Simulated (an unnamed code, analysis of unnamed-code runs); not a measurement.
**B_Al in AlN (P6_3mc), charge +1**

Wanted: the geometry of B_Al at charge +1 in AlN (P6_3mc), and the states that it brings. We take a cell of 72 host atoms with 1 Al taken out and 1 B put in.

Main program and level: unnamed code; plane-wave PAW DFT, PBE; relaxation and single points of a defect supercell at fixed charge in a uniform background.

### Step 1. The starting structure

The cell holds 72 atoms: 35 Al, 36 N and 1 B. Cell: a = 9.389 Å, b = 9.389 Å, c = 10.035 Å, α = 90.0°, β = 90.0°, γ = 120.0°. It derives from AlN (space group P6_3mc). Nearest the centre at fractional (0.444, 0.556, 0.500): B34 at 0.00 Å, N11 at 1.90 Å, N43 at 1.90 Å, N35 at 1.90 Å, N40 at 1.91 Å, Al9 at 3.09 Å, Al13 at 3.09 Å, Al41 at 3.09 Å. The cell carries charge +1.

Structure file:

```xyz
72
Lattice="9.3893 0.0000 0.0000 -4.6946 8.1313 0.0000 0.0000 0.0000 10.0348" Properties=species:S:1:pos:R:3 pbc="T T T"
Al    1.5649    0.9035    2.5049
Al    0.0000    1.8070    5.0136
N     1.5649    0.9035    4.4192
N     0.0000    1.8070    1.9104
Al    1.5649    0.9035    7.5223
Al    0.0000    1.8070   10.0310
N     1.5649    0.9035    9.4366
N     0.0000    1.8070    6.9279
Al    0.0000    3.6139    2.5049
Al   -1.5649    4.5174    5.0136
N     0.0000    3.6139    4.4192
N    -1.5649    4.5174    1.9104
Al    0.0000    3.6139    7.5223
Al   -1.5649    4.5174   10.0310
N     0.0000    3.6139    9.4366
N    -1.5649    4.5174    6.9279
Al   -1.5649    6.3244    2.5049
Al   -3.1298    7.2279    5.0136
N    -1.5649    6.3244    4.4192
N    -3.1298    7.2279    1.9104
Al   -1.5649    6.3244    7.5223
Al   -3.1298    7.2279   10.0310
N    -1.5649    6.3244    9.4366
N    -3.1298    7.2279    6.9279
Al    4.6946    0.9035    2.5049
Al    3.1298    1.8070    5.0136
N     4.6946    0.9035    4.4192
N     3.1298    1.8070    1.9104
Al    4.6946    0.9035    7.5223
Al    3.1298    1.8070   10.0310
N     4.6946    0.9035    9.4366
N     3.1298    1.8070    6.9279
Al    3.1298    3.6139    2.5049
B     1.5649    4.5174    5.0136
N     3.1298    3.6139    4.4192
N     1.5649    4.5174    1.9104
Al    3.1298    3.6139    7.5223
Al    1.5649    4.5174   10.0310
N     3.1298    3.6139    9.4366
N     1.5649    4.5174    6.9279
Al    1.5649    6.3244    2.5049
Al    0.0000    7.2279    5.0136
N     1.5649    6.3244    4.4192
N     0.0000    7.2279    1.9104
Al    1.5649    6.3244    7.5223
Al    0.0000    7.2279   10.0310
N     1.5649    6.3244    9.4366
N     0.0000    7.2279    6.9279
Al    7.8244    0.9035    2.5049
Al    6.2595    1.8070    5.0136
N     7.8244    0.9035    4.4192
N     6.2595    1.8070    1.9104
Al    7.8244    0.9035    7.5223
Al    6.2595    1.8070   10.0310
N     7.8244    0.9035    9.4366
N     6.2595    1.8070    6.9279
Al    6.2595    3.6139    2.5049
Al    4.6946    4.5174    5.0136
N     6.2595    3.6139    4.4192
N     4.6946    4.5174    1.9104
Al    6.2595    3.6139    7.5223
Al    4.6946    4.5174   10.0310
N     6.2595    3.6139    9.4366
N     4.6946    4.5174    6.9279
Al    4.6946    6.3244    2.5049
Al    3.1298    7.2279    5.0136
N     4.6946    6.3244    4.4192
N     3.1298    7.2279    1.9104
Al    4.6946    6.3244    7.5223
Al    3.1298    7.2279   10.0310
N     4.6946    6.3244    9.4366
N     3.1298    7.2279    6.9279
```

Known beforehand: the electronic dielectric constant, (4.49, 4.49, 4.72), and the static one, (8.15, 8.15, 9.65), computed on the host (DFPT, PBEsol, on the r2SCAN cell), and a cell off the functional's own equilibrium shifts the ionic part.

The cell's shortest repeat is 9.4 Å.

The run is spin-polarised, with the moment locked to 1 μB.

### Step 2. Geometry, PBE

Random displacements of about 0.05 Å break the site symmetry at the start, so that the relaxation can reach a distorted minimum if there is one. Forces are taken at the zone centre alone. The cell holds 1 electron fewer than the neutral one, with a uniform background that keeps it neutral on the whole. The electron count is odd, so at least one spin is unpaired; this run locks the moment at 1 μB.

Input file qp1_M1.relax_smeared/input.yaml:

```yaml
crystal:
  lattice:
    - [9.38927087, 9.0e-08, 0.0]
    - [-4.69463551, 8.13134706, 0.0]
    - [0.0, 0.0, 10.03480661]
  atoms:
    - { symbol: Al, position: [0.22222222, 0.11111111, 0.24961769] }
    - { symbol: Al, position: [0.11111111, 0.22222222, 0.49961769] }
    - { symbol: "N", position: [0.22222222, 0.11111111, 0.44038231] }
    - { symbol: "N", position: [0.11111111, 0.22222222, 0.19038231] }
    - { symbol: Al, position: [0.22222222, 0.11111111, 0.74961769] }
    - { symbol: Al, position: [0.11111111, 0.22222222, 0.99961769] }
    - { symbol: "N", position: [0.22222222, 0.11111111, 0.94038231] }
    - { symbol: "N", position: [0.11111111, 0.22222222, 0.69038231] }
    - { symbol: Al, position: [0.22222222, 0.44444444, 0.24961769] }
    - { symbol: Al, position: [0.11111111, 0.55555556, 0.49961769] }
    - { symbol: "N", position: [0.22222222, 0.44444444, 0.44038231] }
    - { symbol: "N", position: [0.11111111, 0.55555556, 0.19038231] }
    - { symbol: Al, position: [0.22222222, 0.44444444, 0.74961769] }
    - { symbol: Al, position: [0.11111111, 0.55555556, 0.99961769] }
    - { symbol: "N", position: [0.22222222, 0.44444444, 0.94038231] }
    - { symbol: "N", position: [0.11111111, 0.55555556, 0.69038231] }
    - { symbol: Al, position: [0.22222222, 0.77777778, 0.24961769] }
    - { symbol: Al, position: [0.11111111, 0.88888889, 0.49961769] }
    - { symbol: "N", position: [0.22222222, 0.77777778, 0.44038231] }
    - { symbol: "N", position: [0.11111111, 0.88888889, 0.19038231] }
    - { symbol: Al, position: [0.22222222, 0.77777778, 0.74961769] }
    - { symbol: Al, position: [0.11111111, 0.88888889, 0.99961769] }
    - { symbol: "N", position: [0.22222222, 0.77777778, 0.94038231] }
    - { symbol: "N", position: [0.11111111, 0.88888889, 0.69038231] }
    - { symbol: Al, position: [0.55555556, 0.11111111, 0.24961769] }
    - { symbol: Al, position: [0.44444444, 0.22222222, 0.49961769] }
    - { symbol: "N", position: [0.55555556, 0.11111111, 0.44038231] }
    - { symbol: "N", position: [0.44444444, 0.22222222, 0.19038231] }
    - { symbol: Al, position: [0.55555556, 0.11111111, 0.74961769] }
    - { symbol: Al, position: [0.44444444, 0.22222222, 0.99961769] }
    - { symbol: "N", position: [0.55555556, 0.11111111, 0.94038231] }
    - { symbol: "N", position: [0.44444444, 0.22222222, 0.69038231] }
    - { symbol: Al, position: [0.55555556, 0.44444444, 0.24961769] }
    - { symbol: B, position: [0.44444444, 0.55555556, 0.49961769] }
    - { symbol: "N", position: [0.55555556, 0.44444444, 0.44038231] }
    - { symbol: "N", position: [0.44444444, 0.55555556, 0.19038231] }
    - { symbol: Al, position: [0.55555556, 0.44444444, 0.74961769] }
    - { symbol: Al, position: [0.44444444, 0.55555556, 0.99961769] }
    - { symbol: "N", position: [0.55555556, 0.44444444, 0.94038231] }
    - { symbol: "N", position: [0.44444444, 0.55555556, 0.69038231] }
    - { symbol: Al, position: [0.55555556, 0.77777778, 0.24961769] }
    - { symbol: Al, position: [0.44444444, 0.88888889, 0.49961769] }
    - { symbol: "N", position: [0.55555556, 0.77777778, 0.44038231] }
    - { symbol: "N", position: [0.44444444, 0.88888889, 0.19038231] }
    - { symbol: Al, position: [0.55555556, 0.77777778, 0.74961769] }
    - { symbol: Al, position: [0.44444444, 0.88888889, 0.99961769] }
    - { symbol: "N", position: [0.55555556, 0.77777778, 0.94038231] }
    - { symbol: "N", position: [0.44444444, 0.88888889, 0.69038231] }
    - { symbol: Al, position: [0.88888889, 0.11111111, 0.24961769] }
    - { symbol: Al, position: [0.77777778, 0.22222222, 0.49961769] }
    - { symbol: "N", position: [0.88888889, 0.11111111, 0.44038231] }
    - { symbol: "N", position: [0.77777778, 0.22222222, 0.19038231] }
    - { symbol: Al, position: [0.88888889, 0.11111111, 0.74961769] }
    - { symbol: Al, position: [0.77777778, 0.22222222, 0.99961769] }
    - { symbol: "N", position: [0.88888889, 0.11111111, 0.94038231] }
    - { symbol: "N", position: [0.77777778, 0.22222222, 0.69038231] }
    - { symbol: Al, position: [0.88888889, 0.44444444, 0.24961769] }
    - { symbol: Al, position: [0.77777778, 0.55555556, 0.49961769] }
    - { symbol: "N", position: [0.88888889, 0.44444444, 0.44038231] }
    - { symbol: "N", position: [0.77777778, 0.55555556, 0.19038231] }
    - { symbol: Al, position: [0.88888889, 0.44444444, 0.74961769] }
    - { symbol: Al, position: [0.77777778, 0.55555556, 0.99961769] }
    - { symbol: "N", position: [0.88888889, 0.44444444, 0.94038231] }
    - { symbol: "N", position: [0.77777778, 0.55555556, 0.69038231] }
    - { symbol: Al, position: [0.88888889, 0.77777778, 0.24961769] }
    - { symbol: Al, position: [0.77777778, 0.88888889, 0.49961769] }
    - { symbol: "N", position: [0.88888889, 0.77777778, 0.44038231] }
    - { symbol: "N", position: [0.77777778, 0.88888889, 0.19038231] }
    - { symbol: Al, position: [0.88888889, 0.77777778, 0.74961769] }
    - { symbol: Al, position: [0.77777778, 0.88888889, 0.99961769] }
    - { symbol: "N", position: [0.88888889, 0.77777778, 0.94038231] }
    - { symbol: "N", position: [0.77777778, 0.88888889, 0.69038231] }
  host:
    repeats: [3, 3, 2]
    atoms:
      - { symbol: Al, position: [0.66666667, 0.33333333, 0.49923537] }
      - { symbol: Al, position: [0.33333333, 0.66666667, 0.99923537] }
      - { symbol: "N", position: [0.66666667, 0.33333333, 0.88076463] }
      - { symbol: "N", position: [0.33333333, 0.66666667, 0.38076463] }
total_charge: 1
basis:
  ecutwfc: 420
  xc_grid: 2
hamiltonian:
  xc: pbe
  pseudopotentials: { kind: paw, paw: { folder: soft_1 } }
kpoints:
  mp_grid: { grid: [1, 1, 1] }
magnetization:
  spin_polarized: true
  initial_magnetization: 1
  spin_locking: { lock_magnetization: hard }
scf:
  occupations: { method: fermi_dirac, width: 0.01 }
  max_iter: 80
output:
  forces: true
  charged_corrections:
    epsilon: [4.49, 4.49, 4.72]
    static_epsilon: [8.15, 8.15, 9.65]
    defect_position: [0.444444, 0.555556, 0.499618]
relax:
  f_tol: 0.01
  max_steps: 80
  random_displacement: { amplitude: 0.05, seed: 2511 }
checkpoint:
  write: "../qp1_M1.relax_smeared.run"
  compress: false
  write_wavefunctions: true
  write_every: 100000
```

Launch:

```console
dft run input.yaml --threads 4 --pin off --max-ram 7536MiB --backend cpu --events-out ev --progress --plain --runs-dir out
```

Numbers of over 12 decimals in the logs are rounded to 6 here.

Log:

```text
[... repeated set-up lines and file paths are left out, and long positions are rounded to six places ...]
Engine: dft, aarch64-unknown-linux-gnu
Pseudopotentials: kind: paw
Pseudopotential: Al, paw, valence charge 3, recommended cutoff 420 eV (normal), soft_1/Al.paw
Pseudopotential: N, paw, valence charge 5, recommended cutoff 420 eV (normal), soft_1/N.paw
Pseudopotential: B, paw, valence charge 3, recommended cutoff 420 eV (normal), soft_1/B.paw
Functional definition: PBE
  parameter kappa = 0.804
  parameter beta = 0.066725
  exchange = pbe_x(kappa = kappa, mu = beta*pi^2/3)
  correlation = pbe_c(beta = beta)
Crystal: 72 atoms, lattice volume = 766.132 Å³
Basis set: ecut = 420 eV, 14913 PW (Γ), exchange–correlation on 128×128×144 points (8 copies of the dense FFT grid, shifted against one another)
Bands: 216, of which v1, the nominal top of the filled ones, is band 144 counted from 1 (143 counted from 0)
Symmetry: 1 space group operations
k-points: 1
Non-local potential: Al, projectors of the file, l = 0: 2, l = 1: 2, l = 2: 1
Non-local potential: N, projectors of the file, l = 0: 2, l = 1: 2, l = 2: 1
Non-local potential: B, projectors of the file, l = 0: 2, l = 1: 2, l = 2: 1
PAW form: soft (Blöchl's): semilocal exchange-correlation on the pseudo side does not see the compensation charge
PAW one-centre angular grid: Al, 110 points (default); XC on 64 Gauss nodes
PAW one-centre angular grid: N, 110 points (default); XC on 64 Gauss nodes
PAW one-centre angular grid: B, 110 points (default); XC on 64 Gauss nodes
Initial density: superposition of atomic densities (chi_scale 0.1, normalization cell, long waves kept (reshape's long-wave potential 0.13 eV rms))
Starting moments: Σ|m| = 1 μB on 72 of 72 sites
Initial wavefunctions: pseudopotential atomic-orbital guess
Functional: x = pbe(κ = 0.804, μ = 0.219515), c = pbe(β = 0.066725)
SCF iter   1: F=—  HF=-32945.051478 eV  |F-HF|=—  |Δ(HF+E_count)|=         —  Δρ=7.08e-2 (↑7.08e-2 ↓7.08e-2)  dr2=1.91e2  dr2_m=1.70e-1  M=1.000 μB ∫|m|=1.012 μB  β_m=0.30  ethr=3.10e-3  ⟨swp⟩=6.0  Hψ=1908  notcnv=0  defer=2
preconditioner: auto → Resta (q_TF=auto, 2.316 Å⁻¹)  ε∞=3.7  [insulator: Δε(μ)=0.102 eV  Ē_g=13.949 eV  σ=0.010 eV  W_gap=0.99  n_scr=156 (ndim 8)  ℏωp=22.7 eV  f_vac=0.000  D(μ)=1.20/eV (n_scr^D=0)  ε∞_Penn≈3.7]
spin=Collinear: Resta preconditioning applied to the charge; magnetization (m = ρ↑ − ρ↓) channel mixes plain (no charge-response kernel on spin).
SCF iter   2: F=—  HF=-32901.316490 eV  |F-HF|=—  |Δ(HF+E_count)|=    4.37e1  Δρ=3.36e-2 (↑3.36e-2 ↓3.28e-2)  dr2=4.26e1  dr2_m=1.43e-2  M=1.000 μB ∫|m|=1.024 μB  β_m=0.42  ethr=3.10e-3  ⟨swp⟩=2.0  Hψ=794  notcnv=0  defer=136
SCF iter   3: F=—  HF=-32890.223698 eV  |F-HF|=—  |Δ(HF+E_count)|=    1.11e1  Δρ=1.46e-2 (↑1.46e-2 ↓1.46e-2)  dr2=3.84e0  dr2_m=2.84e-3  M=1.000 μB ∫|m|=1.068 μB  β_m=0.63  ethr=3.10e-3  ⟨swp⟩=3.0  Hψ=596  notcnv=0  defer=136
SCF iter   4: F=—  HF=-32890.064576 eV  |F-HF|=—  |Δ(HF+E_count)|=   1.59e-1  Δρ=7.13e-3 (↑5.80e-3 ↓7.13e-3)  dr2=1.32e0  dr2_m=9.28e-3  M=1.000 μB ∫|m|=1.126 μB  β_m=0.55  ethr=1.34e-3  ⟨swp⟩=2.0  Hψ=695  notcnv=0  defer=136
SCF iter   5: F=—  HF=-32889.862321 eV  |F-HF|=—  |Δ(HF+E_count)|=   2.02e-1  Δρ=1.54e-3 (↑1.02e-3 ↓1.54e-3)  dr2=4.15e-2  dr2_m=1.59e-3  M=1.000 μB ∫|m|=1.134 μB  β_m=0.66  ethr=4.60e-4  ⟨swp⟩=3.0  Hψ=570  notcnv=0  defer=136
SCF iter   6: F=—  HF=-32889.876803 eV  |F-HF|=—  |Δ(HF+E_count)|=   1.45e-2  Δρ=5.49e-4 (↑4.67e-4 ↓5.49e-4)  dr2=5.32e-3  dr2_m=2.47e-4  M=1.000 μB ∫|m|=1.139 μB  β_m=0.79  ethr=1.45e-5  ⟨swp⟩=3.0  Hψ=535  notcnv=0  defer=136
SCF iter   7: F=—  HF=-32889.881587 eV  |F-HF|=—  |Δ(HF+E_count)|=   4.78e-3  Δρ=3.48e-4 (↑2.84e-4 ↓3.48e-4)  dr2=3.29e-3  dr2_m=2.31e-5  M=1.000 μB ∫|m|=1.142 μB  β_m=0.68  ethr=1.85e-6  ⟨swp⟩=2.0  Hψ=592  notcnv=0  defer=136
SCF iter   8: F=—  HF=-32889.881360 eV  |F-HF|=—  |Δ(HF+E_count)|=   2.27e-4  Δρ=7.58e-5 (↑6.38e-5 ↓7.58e-5)  dr2=1.21e-4  dr2_m=2.80e-6  M=1.000 μB ∫|m|=1.143 μB  β_m=0.77  ethr=1.15e-6  ⟨swp⟩=2.0  Hψ=535  notcnv=0  defer=136
SCF iter   9: F=—  HF=-32889.882110 eV  |F-HF|=—  |Δ(HF+E_count)|=   7.50e-4  Δρ=3.61e-5 (↑2.83e-5 ↓3.61e-5)  dr2=3.42e-5  dr2_m=5.39e-7  M=1.000 μB ∫|m|=1.142 μB  β_m=0.73  ethr=4.20e-8  ⟨swp⟩=2.0  Hψ=647  notcnv=0  defer=136
SCF iter  10: F=—  HF=-32889.882110 eV  |F-HF|=—  |Δ(HF+E_count)|=   1.58e-7  Δρ=1.24e-5 (↑8.93e-6 ↓1.24e-5)  dr2=3.99e-6  dr2_m=9.86e-8  M=1.000 μB ∫|m|=1.142 μB  β_m=0.66  ethr=1.19e-8  ⟨swp⟩=2.0  Hψ=567  notcnv=0  defer=136
SCF iter  11: F=—  HF=-32889.882110 eV  |F-HF|=—  |Δ(HF+E_count)|=   2.39e-7  Δρ=3.49e-6 (↑2.97e-6 ↓3.49e-6)  dr2=2.67e-7  dr2_m=1.48e-8  M=1.000 μB ∫|m|=1.142 μB  β_m=0.68  ethr=8.71e-10  ⟨swp⟩=3.0  Hψ=980  notcnv=0
SCF iter  12: F=-32889.882110 eV  HF=-32889.882110 eV  |F-HF|=1.39e-8  |Δ(HF+E_count)|=   5.81e-8  Δρ=1.51e-6 (↑1.51e-6 ↓1.46e-6)  dr2=5.06e-8  dr2_m=2.09e-9  M=1.000 μB ∫|m|=1.142 μB  ethr=9.29e-11  ⟨swp⟩=2.0  Hψ=727  notcnv=0
SCF 1 converged in 12 iterations: F = -32889.882110 eV  dr2 = 5.06e-8
  greatest PAW one-centre occupation: 0.789 electrons in one spin orbital (limit 2), on the N atom at site 26 (counted from 0), in its partial waves of l = 0
relax step   1: F+E_penalty+E_count = -32889.88211003 eV  Δ(F+E_penalty+E_count) = +0.000e0 eV  max|allowed force component| = 3.293e0 eV/Å  Δτ_max = 0.0000 Å  (12 SCF iters, dr2 threshold 2.50e-6 eV, accepted)
[...]
relax step   2: F+E_penalty+E_count = -32892.19573423 eV  Δ(F+E_penalty+E_count) = -2.314e0 eV  max|allowed force component| = 1.689e0 eV/Å  Δτ_max = 0.1653 Å  (7 SCF iters, dr2 threshold 1.00e-4 eV, accepted)
relax step   3: F+E_penalty+E_count = -32893.01245661 eV  Δ(F+E_penalty+E_count) = -8.167e-1 eV  max|allowed force component| = 1.070e0 eV/Å  Δτ_max = 0.1764 Å  (7 SCF iters, dr2 threshold 1.00e-4 eV, accepted)
relax step   4: F+E_penalty+E_count = -32893.05974248 eV  Δ(F+E_penalty+E_count) = -4.729e-2 eV  max|allowed force component| = 1.639e-1 eV/Å  Δτ_max = 0.0581 Å  (5 SCF iters, dr2 threshold 1.00e-4 eV, accepted)
relax step   5: F+E_penalty+E_count = -32893.06203813 eV  Δ(F+E_penalty+E_count) = -2.296e-3 eV  max|allowed force component| = 3.255e-2 eV/Å  Δτ_max = 0.0129 Å  (6 SCF iters, dr2 threshold 1.68e-6 eV, accepted)
[...]
relax step   6: F+E_penalty+E_count = -32893.06237723 eV  Δ(F+E_penalty+E_count) = -3.391e-4 eV  max|allowed force component| = 2.807e-3 eV/Å  Δτ_max = 0.0023 Å  (6 SCF iters, accepted)
NSCF: frozen V_eff on 1 k-points
the band table was solved once a step of the walk had ended and its energy, with any forces and stress, was formed, with the checks that follow a solve (2232 applications of the Hamiltonian). They found nothing against the state; [...]
SCF converged after 6 iterations
Stability checked in part: among states of this total moment the steps that led to this state did not find it unstable. No probe was made; neither looks for a lower state of another moment (fixed_total_moment; see scf.lower_state_search)
Magnetization: 1.0000 μB (144.0000 up, 143.0000 down)
Absolute magnetization: 1.1460 μB (∫|ρ↑−ρ↓|, with the PAW one-centre terms)
Spin contamination: 0.0005 ħ² per cell (⟨S²⟩ above its minimum at these occupations)
Per-site moments (μB) at R_I (Å): [(0.00020009, 0.783831), (0.000223604, 0.778946), (0.017954, 0.778944), [... 69 left out ...]
Free energy (F): -32893.062377 eV
Harris-Foulkes:  -32893.062377 eV  (|F-HF|=1.56e-9)
Internal energy: -32893.062376 eV  (E = F + TS)
E sigma→0 (E₀):  -32893.062377 eV
Entropy (-TS):   -0.000001 eV (-0.000 meV/atom)
Fermi energy:    6.953504 (↑ 8.879833, ↓ 6.869425) eV
--- Per-component energies (eV) ---
  E_band       = 481.786413
  E_kinetic    = 5610.598682
  E_local      = -7709.895209  (includes V_loc(G=0)·N_el)
  E_nonlocal   = 1588.008118
  E_hartree    = 2839.339718
  E_xc         = -3534.878208
  E_vxc        = -3827.284820  (∫ρ·V_xc dr)
  E_paw        = -21123.931635  (= ΣΔE_a)
  E_vpaw       = -858.350792  (= ΣTr[D̂ρ^β])
  E_aug_tail   = 0.031257  (compensation charges beyond the density's cutoff)
  E_ewald      = -10562.335099
  E_smearing   = -0.000001  (= −TS)
  E_closure    = 0.000000  (closes the sum)
  E_deformation_potential = 16.706067  (in the stress; not in F)
  Σ components = -32893.062377   (vs F -32893.062377, Δ=0.00e0)
--- Forces (eV/Å), atoms counted from 1 ---
  atom   1  Al    -0.00004011     0.00017845    -0.00130186
  atom   2  Al     0.00124756    -0.00094926     0.00045163
  [... 6 atoms left out ...]
  atom   9  Al    -0.00110716    -0.00068000    -0.00164672
  [... 1 atom left out ...]
  atom  11  N     -0.00037940    -0.00018797    -0.00135086
  [... 1 atom left out ...]
  atom  13  Al    -0.00132654    -0.00076274    -0.00053424
  [... 19 atoms left out ...]
  atom  33  Al     0.00093936    -0.00058312    -0.00161139
  atom  34  B      0.00018503    -0.00011993     0.00280537
  atom  35  N      0.00035783    -0.00025996    -0.00142925
  [... 4 atoms left out ...]
  atom  40  N     -0.00007234     0.00003516    -0.00160881
  atom  41  Al     0.00001905     0.00130382    -0.00185676
  [... 1 atom left out ...]
  atom  43  N     -0.00007976     0.00040370    -0.00140082
  [... 1 atom left out ...]
  atom  45  Al    -0.00004576     0.00144861    -0.00053621
  [... 27 atoms left out ...]
  max |Σ_I F_I| component: 8.98e-5 eV/Å
--- Charged-cell corrections in eV (Makov–Payne, q = +1.000 e, ε = [8.150, 8.150, 9.650]) ---
  F (periodic)     = -32893.062377  (uncorrected; the corrections below are reported, never added to it)
  E_corr1          = +0.260789  (monopole, q²α_M/2ε̄L, of the cell on which ε is isotropic)
  F Makov-Payne    = -32892.801588  (F + E_corr1; no measured alignment; for a localised charge, not one spread in a band: unchecked)
  no potential alignment in this run, which stands beside a crystal: run the host's input off dft write-host-input, and read the two finished runs by dft place-levels (neither reads a slab, a wire or a sheet, whose cell leaves a vacuum)
--- Band table (eV) ---
  k-point 0 ↑: bands = ["-8.2133", "-7.4766", "-7.2960", "-7.1243", [... 208 left out ...] "17.0257", "17.3163", "17.4502", "17.5009"]
  k-point 0 ↓: bands = ["-8.1839", "-7.4418", "-7.2663", "-7.0925", [... 208 left out ...] "17.0449", "17.3388", "17.4752", "17.5052"]
--- Relaxed structure (6 steps of the walk, 6 accepted, 0 SCFs on fresh bases) ---
  F+E_penalty+E_count = -32893.06237723 eV   max|allowed force component| = 2.807e-3 eV/Å
  atoms:
    - { symbol: Al, position: [0.222231, 0.110949, 0.248660] }
    - { symbol: Al, position: [0.116293, 0.225074, 0.498909] }
    [... 6 atoms left out ...]
    - { symbol: Al, position: [0.227426, 0.446716, 0.252385] }
    [... 1 atom left out ...]
    - { symbol: N, position: [0.247682, 0.456844, 0.448422] }
    [... 1 atom left out ...]
    - { symbol: Al, position: [0.224655, 0.445330, 0.741874] }
    [... 19 atoms left out ...]
    - { symbol: Al, position: [0.552805, 0.446716, 0.252385] }
    - { symbol: B, position: [0.444344, 0.555176, 0.501163] }
    - { symbol: N, position: [0.542676, 0.456845, 0.448422] }
    [... 4 atoms left out ...]
    - { symbol: N, position: [0.444345, 0.555176, 0.668688] }
    - { symbol: Al, position: [0.552803, 0.772093, 0.252387] }
    [... 1 atom left out ...]
    - { symbol: N, position: [0.542676, 0.751838, 0.448422] }
    [... 1 atom left out ...]
    - { symbol: Al, position: [0.554190, 0.774866, 0.741874] }
    [... 27 atoms left out ...]
```

Wall time 37 s (4 threads of Arm Neoverse V2, shared host); peak memory 1.2 GiB; 2.4 min of CPU time.

(Part 1 of 3 ends here.)

[Logs are printed without paths, hosts, clocks, repeated set-up lines and the standing remarks that a program may print on its own settings, such as how far it seeks lower states.]

[Hosts, paths, dates, database ids (printed as entryN), source tags and the programs' standing remarks are cut or masked in the printed files.]

[A defect's name tells the site on which it was built; relaxed atoms can leave that site.]

[For some hosts the program warned that the k-mesh of the response run may be too coarse for force constants and the static dielectric constant; such warnings are not shown here.]
